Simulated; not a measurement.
# From PBEsol to G0W0: SiS2 (layers cut from the bulk crystal), part 2 of 3

Wanted: the fundamental gap of SiS2 (layers cut from the bulk crystal) with a many-body correction, and what it costs.

PBEsol, then G0W0 on it, plane waves, PAW. Known limits of the many-body steps: not at the basis limit; coarse mesh for a sheet.

So far: Set-up; Relaxing the structure.

## Step 3: The PBEsol band structure

The cheap functional maps the bands first; the places of the edges decide which points the dearer methods must see.

This step: DFT, PBEsol, plane waves, PAW; PAW set soft_1.

The cell differs from the one that the last finished run ended in (c 33.200 → 29.600 Å).

File input.yaml:

```yaml
crystal:
  lattice:
    - [7.535105924, 0.0, 0.0]
    - [0.0, 5.7924279103, 0.0]
    - [0.0, 0.0, 29.6]
  atoms:
    - { symbol: S, position: [0.6343013665, 0.0065079248, 0.4462796745] }
    - { symbol: S, position: [0.8656986335, 0.5065079248, 0.4462796745] }
    - { symbol: S, position: [0.1152475118, 0.9884982875, 0.4544088449] }
    - { symbol: S, position: [0.3847524882, 0.4884982875, 0.4544088449] }
    - { symbol: Si, position: [0.864458159, 0.8471403205, 0.4739566367] }
    - { symbol: Si, position: [0.635541841, 0.3471403205, 0.4739566367] }
    - { symbol: Si, position: [0.364458159, 0.5241198995, 0.5260433633] }
    - { symbol: Si, position: [0.135541841, 0.0241198995, 0.5260433633] }
    - { symbol: S, position: [0.8847524882, 0.8827619325, 0.5455911551] }
    - { symbol: S, position: [0.6152475118, 0.3827619325, 0.5455911551] }
    - { symbol: S, position: [0.1343013665, 0.3647522952, 0.5537203255] }
    - { symbol: S, position: [0.3656986335, 0.8647522952, 0.5537203255] }
  periodic: [true, true, false]
kpoints:
  mp_grid: { grid: [2, 4, 1] }
  band_path:
    path: [[0, 0, 0], [0.5, 0, 0], [0.5, 0.5, 0], [0, 0.5, 0], [0, 0, 0]]
    npoints: 10
hamiltonian:
  xc: pbesol
  pseudopotentials: { kind: paw, paw: { folder: soft_1 }, xc_functional: pbe }
scf:
  occupations: { method: fermi_dirac, width: 0.02 }
  n_extra_bands: 8
output:
  eigenvalues: true
  forces: true
  stress: true
  write_density: true
  write_potential: true
  elf: true
  volumetric_format: npy
```

Command:

```
$ dft run input.yaml --threads 4 --pin off --max-ram 17510MiB --backend cpu --events-out ev --progress --plain --runs-dir out
```

Numbers of over 12 decimals in the logs are rounded to 6 here.

Output:

```text
[...]
Crystal: 12 atoms, lattice volume = 1291.938 Å³
Basis set: ecut = 420 eV, 25253 PW (Γ), exchange–correlation on 108×80×400 points (8 copies of the dense FFT grid, shifted against one another)
Bands: 40, of which v1, the nominal top of the filled ones, is band 32 counted from 1 (31 counted from 0)
Symmetry: 4 space group operations
[...]
k-points: 6 of 8
[...]
SCF iter   1: F=—  HF=-9574.836561 eV  |F-HF|=—  |Δ(HF+E_count)|=         —  Δρ=2.01e-2  dr2=5.61e0  ethr=3.10e-3  ⟨swp⟩=17.8  Hψ=2213  notcnv=0
[...]
SCF iter   9: F=-9572.980409 eV  HF=-9572.980409 eV  |F-HF|=4.64e-9  |Δ(HF+E_count)|=   4.30e-8  Δρ=8.82e-7  dr2=9.25e-9  ethr=1.56e-10  ⟨swp⟩=14.0  Hψ=2372  notcnv=0
SCF 1 converged in 9 iterations: F = -9572.980409 eV  dr2 = 9.25e-9
[...]
NSCF: frozen V_eff on 41 k-points
SCF converged after 9 iterations
Free energy (F): -9572.980409 eV
[...]
Internal energy: -9572.980409 eV  (E = F + TS)
E sigma→0 (E₀):  -9572.980409 eV
Fermi energy:    -4.858215 eV
[...]
--- Forces (eV/Å), atoms counted from 1 ---
  atom   1  S      0.00238386    -0.00036070    -0.03572752
  atom   2  S     -0.00238386    -0.00036070    -0.03572752
  atom   3  S     -0.00037987     0.00111990    -0.03126713
  atom   4  S      0.00037987     0.00111990    -0.03126713
  atom   5  Si    -0.00092063     0.00229083    -0.01991251
  atom   6  Si     0.00092063     0.00229083    -0.01991251
  atom   7  Si    -0.00092063    -0.00229083     0.01991251
  atom   8  Si     0.00092063    -0.00229083     0.01991251
  atom   9  S      0.00037987    -0.00111990     0.03126713
  atom  10  S     -0.00037987    -0.00111990     0.03126713
  atom  11  S      0.00238386     0.00036070     0.03572752
  atom  12  S     -0.00238386     0.00036070     0.03572752
  max |Σ_I F_I| component: 2.78e-17 eV/Å
--- 2D stress c σ (N/m, compression-positive) ---
        0.655723       0.000000       0.000000
        0.000000       0.666261       0.000000
        0.000000       0.000000       0.000000
  P = ½ c Tr σ = 0.6610 N/m
--- Band table (eV; the first three rows and the last of 6) ---
  k-point 0: bands = [... 28 lower, -6.7693, -6.7620, -6.6489, -6.4984, -3.1043, -2.8666, -2.3687, -2.1754, ... 4 higher]
  k-point 1: bands = [... 28 lower, -7.0422, -6.8686, -6.7642, -6.7378, -3.0131, -2.8023, -2.7350, -2.1305, ... 4 higher]
  k-point 2: bands = [... 28 lower, -6.7275, -6.7275, -6.6327, -6.6327, -3.2583, -3.2583, -2.6257, -2.6257, ... 4 higher]
  k-point 5: bands = [... 28 lower, -6.8503, -6.8503, -6.4904, -6.4904, -2.4493, -2.4493, -2.3256, -2.3256, ... 4 higher]
  ° read free of the cell's end (the report's vacuum.weakly_bound_levels)
```

Run time: 22 s. Hardware: 4 threads of Intel Xeon 6975P-C (Granite Rapids), shared host; peak memory 2.1 GiB; 87 s of CPU time.

Reading the cycles: dr2 is the Hartree energy of the density residual (eV), the measure of convergence; HF is the Harris–Foulkes estimate of the energy, which meets the free energy F at convergence.

This step gave:

```yaml
filled_bands: 32
gap: 3.161 eV
valence_top_at: k = (0.500, 0.350, 0.000)
conduction_bottom_at: k = (0.000, 0.450, 0.000)
least_direct_gap: 3.363 eV
cell_height: 29.60 Å
thickness_between_outer_atoms: 3.180 Å
ionisation_potential_top_face: 6.429 eV
electron_affinity_top_face: 3.268 eV
```

The gap is indirect, with the least direct gap 0.20 eV higher.

The electronic bands at the labelled points (eV, zero at the top of the highest nominally filled band):

```tsv
point	band 29	band 30	band 31	band 32	band 33	band 34	band 35	band 36
Γ	-0.34	-0.33	-0.22	-0.07	3.32	3.56	4.06	4.25
halfway	-0.44	-0.40	-0.28	-0.25	3.48	3.92	4.23	4.35
X	-0.64	-0.64	-0.36	-0.36	3.85	3.85	4.40	4.40
halfway	-0.61	-0.61	-0.05	-0.05	3.89	3.89	4.03	4.03
S	-0.42	-0.42	-0.06	-0.06	3.98	3.98	4.10	4.10
halfway	-0.39	-0.39	-0.12	-0.12	3.46	3.46	3.89	3.89
Y	-0.30	-0.30	-0.20	-0.20	3.17	3.17	3.80	3.80
halfway	-0.61	-0.44	-0.34	-0.31	3.42	3.63	3.69	4.30
Γ	-0.34	-0.33	-0.22	-0.07	3.32	3.56	4.06	4.25
```

Valence density in the ca plane at fractional y = 0.007, with atoms of S and Si within 0.2 Å of it. It is the smooth field of the valence electrons, not physical close to the nuclei.

Ten even steps from '0' (0.0 e/Å³) to '9' (1.1 e/Å³), each cell a mean:
```
00000000000001234322246641000000000000000000
00000000000000122222357852000000000000000000
00000000000000122222357862000000000000000000
00000000000001233211235542000000000000000000
00000000000013565311112210000000000000000000
00000000000036998420000000000000000000000000
00000000000149759620000000000000000000000000
00000000000149659620000000000000000000000000
00000000000036998410000000000000000000000000
00000000000012453100000110000000000000000000
00000000000000111000012321000000000000000000
00000000000000000000024553100000000000000000
00000000000000000000125653100000000000000000
00000000000000000000135543100000000000000000
00000000000001222111235431000000000000000000
00000000000002576533224321000000000000000000
00000000000015978964212210000000000000000000
00000000000026845975211210000000000000000000
00000000000014888854333310000000000000000000
00000000000002588532345421000000000000000000
```
Columns run along c (16.0 Å, from fractional 0.27 to 0.81 of the cell), rows up along a (7.5 Å). Atoms in or near the plane, at fractional coordinates: S at (0.45, 0.63), S at (0.45, 0.12), Si at (0.53, 0.14).

ELF in the ca plane at fractional y = 0.007, with atoms of S and Si within 0.2 Å of it. It is the smooth field of the valence electrons, not physical close to the nuclei.

Values, 11 rows by 16 columns, each cell a mean:
```
0.00 0.00 0.00 0.01 0.13 0.58 0.50 0.52 0.82 0.53 0.06 0.00 0.00 0.00 0.00 0.00
0.00 0.00 0.00 0.03 0.15 0.44 0.41 0.65 0.88 0.74 0.14 0.00 0.00 0.00 0.00 0.00
0.00 0.00 0.02 0.28 0.71 0.79 0.56 0.35 0.75 0.51 0.06 0.00 0.00 0.00 0.00 0.00
0.00 0.00 0.05 0.48 0.89 0.35 0.63 0.08 0.11 0.05 0.00 0.00 0.00 0.00 0.00 0.00
0.00 0.00 0.04 0.42 0.88 0.60 0.73 0.06 0.09 0.06 0.01 0.00 0.00 0.00 0.00 0.00
0.00 0.00 0.01 0.16 0.61 0.79 0.43 0.22 0.70 0.56 0.14 0.01 0.00 0.00 0.00 0.00
0.00 0.00 0.00 0.01 0.06 0.12 0.04 0.47 0.84 0.78 0.30 0.02 0.00 0.00 0.00 0.00
0.00 0.00 0.00 0.01 0.19 0.40 0.21 0.49 0.77 0.61 0.20 0.01 0.00 0.00 0.00 0.00
0.00 0.00 0.00 0.10 0.69 0.82 0.72 0.49 0.62 0.26 0.04 0.00 0.00 0.00 0.00 0.00
0.00 0.00 0.00 0.15 0.77 0.39 0.69 0.48 0.34 0.11 0.01 0.00 0.00 0.00 0.00 0.00
0.00 0.00 0.00 0.06 0.55 0.71 0.63 0.48 0.71 0.19 0.01 0.00 0.00 0.00 0.00 0.00
```
Columns run along c (16.0 Å, from fractional 0.27 to 0.81 of the cell), rows up along a (7.5 Å). Atoms in or near the plane, at fractional coordinates: S at (0.45, 0.63), S at (0.45, 0.12), Si at (0.53, 0.14).

## Step 4: The quasiparticle correction

G0W0 replaces the xc potential by the self-energy, built once from these orbitals. Only a window of levels is corrected, while the sums run over the empty bands that the input names. This step takes PAW set soft_1 files.

This step: G0W0 on PBEsol, plane waves, PAW; PAW set soft_1.

Changes to input.yaml since step 3:

```diff
@@ -20,6 +20,3 @@
 kpoints:
-  mp_grid: { grid: [2, 4, 1] }
-  band_path:
-    path: [[0, 0, 0], [0.5, 0, 0], [0.5, 0.5, 0], [0, 0.5, 0], [0, 0, 0]]
-    npoints: 10
+  mp_grid: { grid: [2, 2, 1] }
 hamiltonian:
@@ -28,11 +25,9 @@
 scf:
-  occupations: { method: fermi_dirac, width: 0.02 }
-  n_extra_bands: 8
-output:
-  eigenvalues: true
-  forces: true
-  stress: true
-  write_density: true
-  write_potential: true
-  elf: true
-  volumetric_format: npy
+  occupations: { method: fixed }
+  convergence: { dr2_threshold: 1.0e-10 }
+gw:
+  n_empty_bands: 1037
+  ecut_chi: 50.0
+  qp_bands: [v4, c4]
+  qp_kpoints: band_edges
+  screening: { model: contour_deformation }
```

Output:

```text
[...]
Crystal: 12 atoms, lattice volume = 1291.938 Å³
Basis set: ecut = 420 eV, 25253 PW (Γ)
Bands: 44, of which v1, the nominal top of the filled ones, is band 32 counted from 1 (31 counted from 0)
Symmetry: 4 space group operations
[...]
k-points: 4
[...]
SCF iter   1: F=—  HF=-9574.801862 eV  |F-HF|=—  |Δ(HF+E_count)|=         —  Δρ=2.01e-2  dr2=5.63e0  ethr=3.10e-3  ⟨swp⟩=8.8  Hψ=1054  notcnv=0  defer=37
[...]
SCF iter  11: F=-9572.941465 eV  HF=-9572.941465 eV  |F-HF|=2.55e-11  |Δ(HF+E_count)|=  7.33e-10  Δρ=4.95e-8  dr2=2.76e-11  ethr=1.00e-12  ⟨swp⟩=28.2  Hψ=1661  notcnv=0
SCF 1 converged in 11 iterations: F = -9572.941465 eV  dr2 = 2.76e-11
[...]
G₀W₀ screening: q 1/4
[... further progress lines ...]
SCF converged after 11 iterations
Free energy (F): -9572.941465 eV
[...]
Internal energy: -9572.941465 eV  (E = F + TS)
E sigma→0 (E₀):  -9572.941465 eV
Fermi energy:    -6.487076 eV
[...]
--- Band table (eV) ---
  k-point 0: bands = [... 28 lower, -6.7666, -6.7602, -6.6458, -6.4938, -3.1033, -2.8643, -2.3670, -2.1745, ... 8 higher]
  k-point 1: bands = [... 28 lower, -6.7246, -6.7246, -6.6291, -6.6291, -3.2575, -3.2575, -2.6242, -2.6242, ... 8 higher]
  k-point 2: bands = [... 28 lower, -7.0611, -7.0611, -6.7900, -6.7900, -2.5768, -2.5768, -2.0316, -2.0316, ... 8 higher]
  k-point 3: bands = [... 28 lower, -6.8472, -6.8472, -6.4871, -6.4871, -2.4481, -2.4481, -2.3251, -2.3251, ... 8 higher]
  ° read free of the cell's end (the report's vacuum.weakly_bound_levels)
--- G₀W₀: contour deformation, 5 samples at zero and on the imaginary axis and 1 off it, 4 q-points, 1037 empty bands' worth ---
  eigenvalues of the whole cell's RPA ε∞ on this k-mesh (on a slab, of 1 + 4πα/V) = 1.1493, 1.7867, 1.9280; static W/v taken at q = 0 is 0.672462
  bands read: the sum over 1069 bands ends inside a degenerate multiplet in 3 slots, whose members it reads at an even weight; the widest, k=1: bands 1069 to 1070 (counted from 1) at 1/2 each
  gw.qp_kpoints: band_edges: 4 of 4 stored k-points solved, in 1 pass; an edge of the gap read off the rows below is read off those points alone
    ik  band        ε_KS         Σx   Σc(E_QP)       V_xc       Z   E_QP_lin       E_QP  E_QP is
     0    29     -6.7666   -17.7039     2.2866   -14.5178  0.7647    -7.6813    -7.6661  root
     0    30     -6.7602   -18.0313     2.2256   -14.9475  0.7670    -7.6315    -7.6183  root
     0    31     -6.6458   -18.2212     2.0746   -15.3724  0.7714    -7.4299    -7.4200  root
     0    32     -6.4938   -18.0416     2.2305   -14.9608  0.7666    -7.3569    -7.3441  root
     0    33     -3.1033    -6.9586    -3.2894   -11.4030  0.7984    -1.9278    -1.9483  root
     0    34     -2.8643    -7.8563    -3.2768   -12.3998  0.7943    -1.5716    -1.5976  root
     0    35     -2.3670    -8.7356    -3.5516   -13.6850  0.7891    -0.9343    -0.9692  root
     0    36     -2.1745    -8.4385    -3.5030   -13.2003  0.7991    -0.8891    -0.9157  root
     1    29     -6.7246   -17.8339     2.3089   -14.6336  0.7647    -7.6308    -7.6160  root
     1    30     -6.7246   -17.8339     2.3089   -14.6336  0.7647    -7.6308    -7.6160  root
     1    31     -6.6291   -17.9924     2.2530   -14.8777  0.7653    -7.5042    -7.4907  root
     1    32     -6.6291   -17.9924     2.2530   -14.8777  0.7653    -7.5042    -7.4907  root
     1    33     -3.2575    -7.4186    -3.3840   -12.0258  0.7973    -2.0112    -2.0343  root
     1    34     -3.2575    -7.4186    -3.3840   -12.0258  0.7973    -2.0112    -2.0343  root
     1    35     -2.6242    -8.4116    -3.3468   -13.0885  0.7919    -1.2640    -1.2942  root
     1    36     -2.6242    -8.4116    -3.3468   -13.0885  0.7919    -1.2640    -1.2942  root
     2    29     -7.0611   -17.6735     2.2579   -14.5404  0.7646    -7.9508    -7.9362  root
     2    30     -7.0611   -17.6735     2.2579   -14.5404  0.7646    -7.9508    -7.9362  root
     2    31     -6.7900   -17.5504     2.2752   -14.3782  0.7636    -7.7022    -7.6869  root
     2    32     -6.7900   -17.5504     2.2752   -14.3782  0.7636    -7.7022    -7.6869  root
     2    33     -2.5768    -7.6908    -3.4298   -12.3897  0.7920    -1.2801    -1.3076  root
     2    34     -2.5768    -7.6908    -3.4298   -12.3897  0.7920    -1.2801    -1.3076  root
     2    35     -2.0316    -8.7598    -3.5386   -13.6928  0.7855    -0.6004    -0.6372  root
     2    36     -2.0316    -8.7598    -3.5386   -13.6928  0.7855    -0.6004    -0.6372  root
     3    29     -6.8472   -17.8169     2.2689   -14.6716  0.7655    -7.7377    -7.7235  root
     3    30     -6.8472   -17.8169     2.2689   -14.6716  0.7655    -7.7377    -7.7235  root
     3    31     -6.4871   -17.9532     2.2548   -14.8279  0.7660    -7.3713    -7.3576  root
     3    32     -6.4871   -17.9532     2.2548   -14.8279  0.7660    -7.3713    -7.3576  root
     3    33     -2.4481    -8.0248    -3.3823   -12.7134  0.7926    -1.1121    -1.1419  root
     3    34     -2.4481    -8.0248    -3.3823   -12.7134  0.7926    -1.1121    -1.1419  root
     3    35     -2.3251    -8.0549    -3.6059   -13.0008  0.7894    -0.9530    -0.9851  root
     3    36     -2.3251    -8.0549    -3.6059   -13.0008  0.7894    -0.9530    -0.9851  root
```

It took 6.2 min on 4 threads; peak memory 9.9 GiB.

This step gave:

| Quantity | Value |
| --- | --- |
| bands summed | 1069 |
| plane waves in the screening matrix | 1061 |
| q-points in the mesh | 4 |
| G0W0 gap on the mesh | 5.310 eV |
| k of the valence top | 0, 0, 0 |
| k of the conduction bottom | 0, -0.5, 0 |
| starting gap on the mesh | 3.230 eV |
| Z at the valence top | 0.7666 |
| Z at the conduction bottom | 0.7973 |
| least direct G0W0 gap on the computed points | 5.396 eV |

The gap on the mesh goes from 3.23 eV to 5.31 eV, a correction of +2.08 eV. Between the two edge states, bare exchange in place of the xc potential would open the gap by 7.69 eV, and correlation takes back 5.61 eV. The start differs from the 3.16 eV found before because this mesh misses an edge.

Limits: finite bands, cutoff and mesh; coarse mesh for a sheet. v1 is the top filled band, c1 the lowest empty one. The levels before and after the correction (eV, zero at the valence-band top of each column):

```tsv
	conduction bottom	valence top
Kohn-Sham	3.23	0.00
G0W0	5.31	0.00
```

```tsv
	level	occupation	energy (eV)
Kohn-Sham	Γ v3	2	-0.273
Kohn-Sham	Γ v2	2	-0.159
Kohn-Sham	Γ v1	2	-0.007
Kohn-Sham	Γ c1	0	3.384
Kohn-Sham	Γ c2	0	3.623
Kohn-Sham	Γ c3	0	4.120
Kohn-Sham	(0 -0.5 0) v3	2	-0.238
Kohn-Sham	(0 -0.5 0) v2-v1	2	-0.142
Kohn-Sham	(0 -0.5 0) c1-c2	0	3.230
Kohn-Sham	(0 -0.5 0) c3	0	3.863
G0W0	Γ v3	2	-0.274
G0W0	Γ v2	2	-0.076
G0W0	Γ v1	2	0.000
G0W0	Γ c1	0	5.396
G0W0	Γ c2	0	5.746
G0W0	Γ c3	0	6.375
G0W0	(0 -0.5 0) v3	2	-0.272
G0W0	(0 -0.5 0) v2-v1	2	-0.147
G0W0	(0 -0.5 0) c1-c2	0	5.310
G0W0	(0 -0.5 0) c3	0	6.050
```

How the two edges are built up, in eV (the quasiparticle level is the starting level plus Σx plus Σc less Vxc):

```tsv
run	edge	start	Σx	Σc	Vxc	Z	QP
G0W0	valence top	-6.49	-18.04	2.23	-14.96	0.77	-7.34
G0W0	conduction bottom	-3.26	-7.42	-3.38	-12.03	0.80	-2.03
```

The mesh misses an edge: the PBEsol gap is 3.23 eV on it and 3.16 eV over path and its own mesh together. Taking the shift of +2.08 eV as rigid gives 5.24 eV for the zone.

(Continued in part 3 of 3.)

[Paths, hosts, dates, memory and timing lines, banners, echoed tables and standing remarks are left out of the program output.]

[Logs are printed without paths, hosts, clocks, repeated set-up lines and the standing remarks that a program may print on its own settings, such as how far it seeks lower states.]

[Runs of the session that timed out or met a known fault of the program may be left out.]

[Cells called generated may have been cut or substituted from an entry of the Crystallography Open Database or the Materials Project.]

[Hosts, paths, dates, database ids (printed as entryN), source tags and the programs' standing remarks are cut or masked in the printed files.]
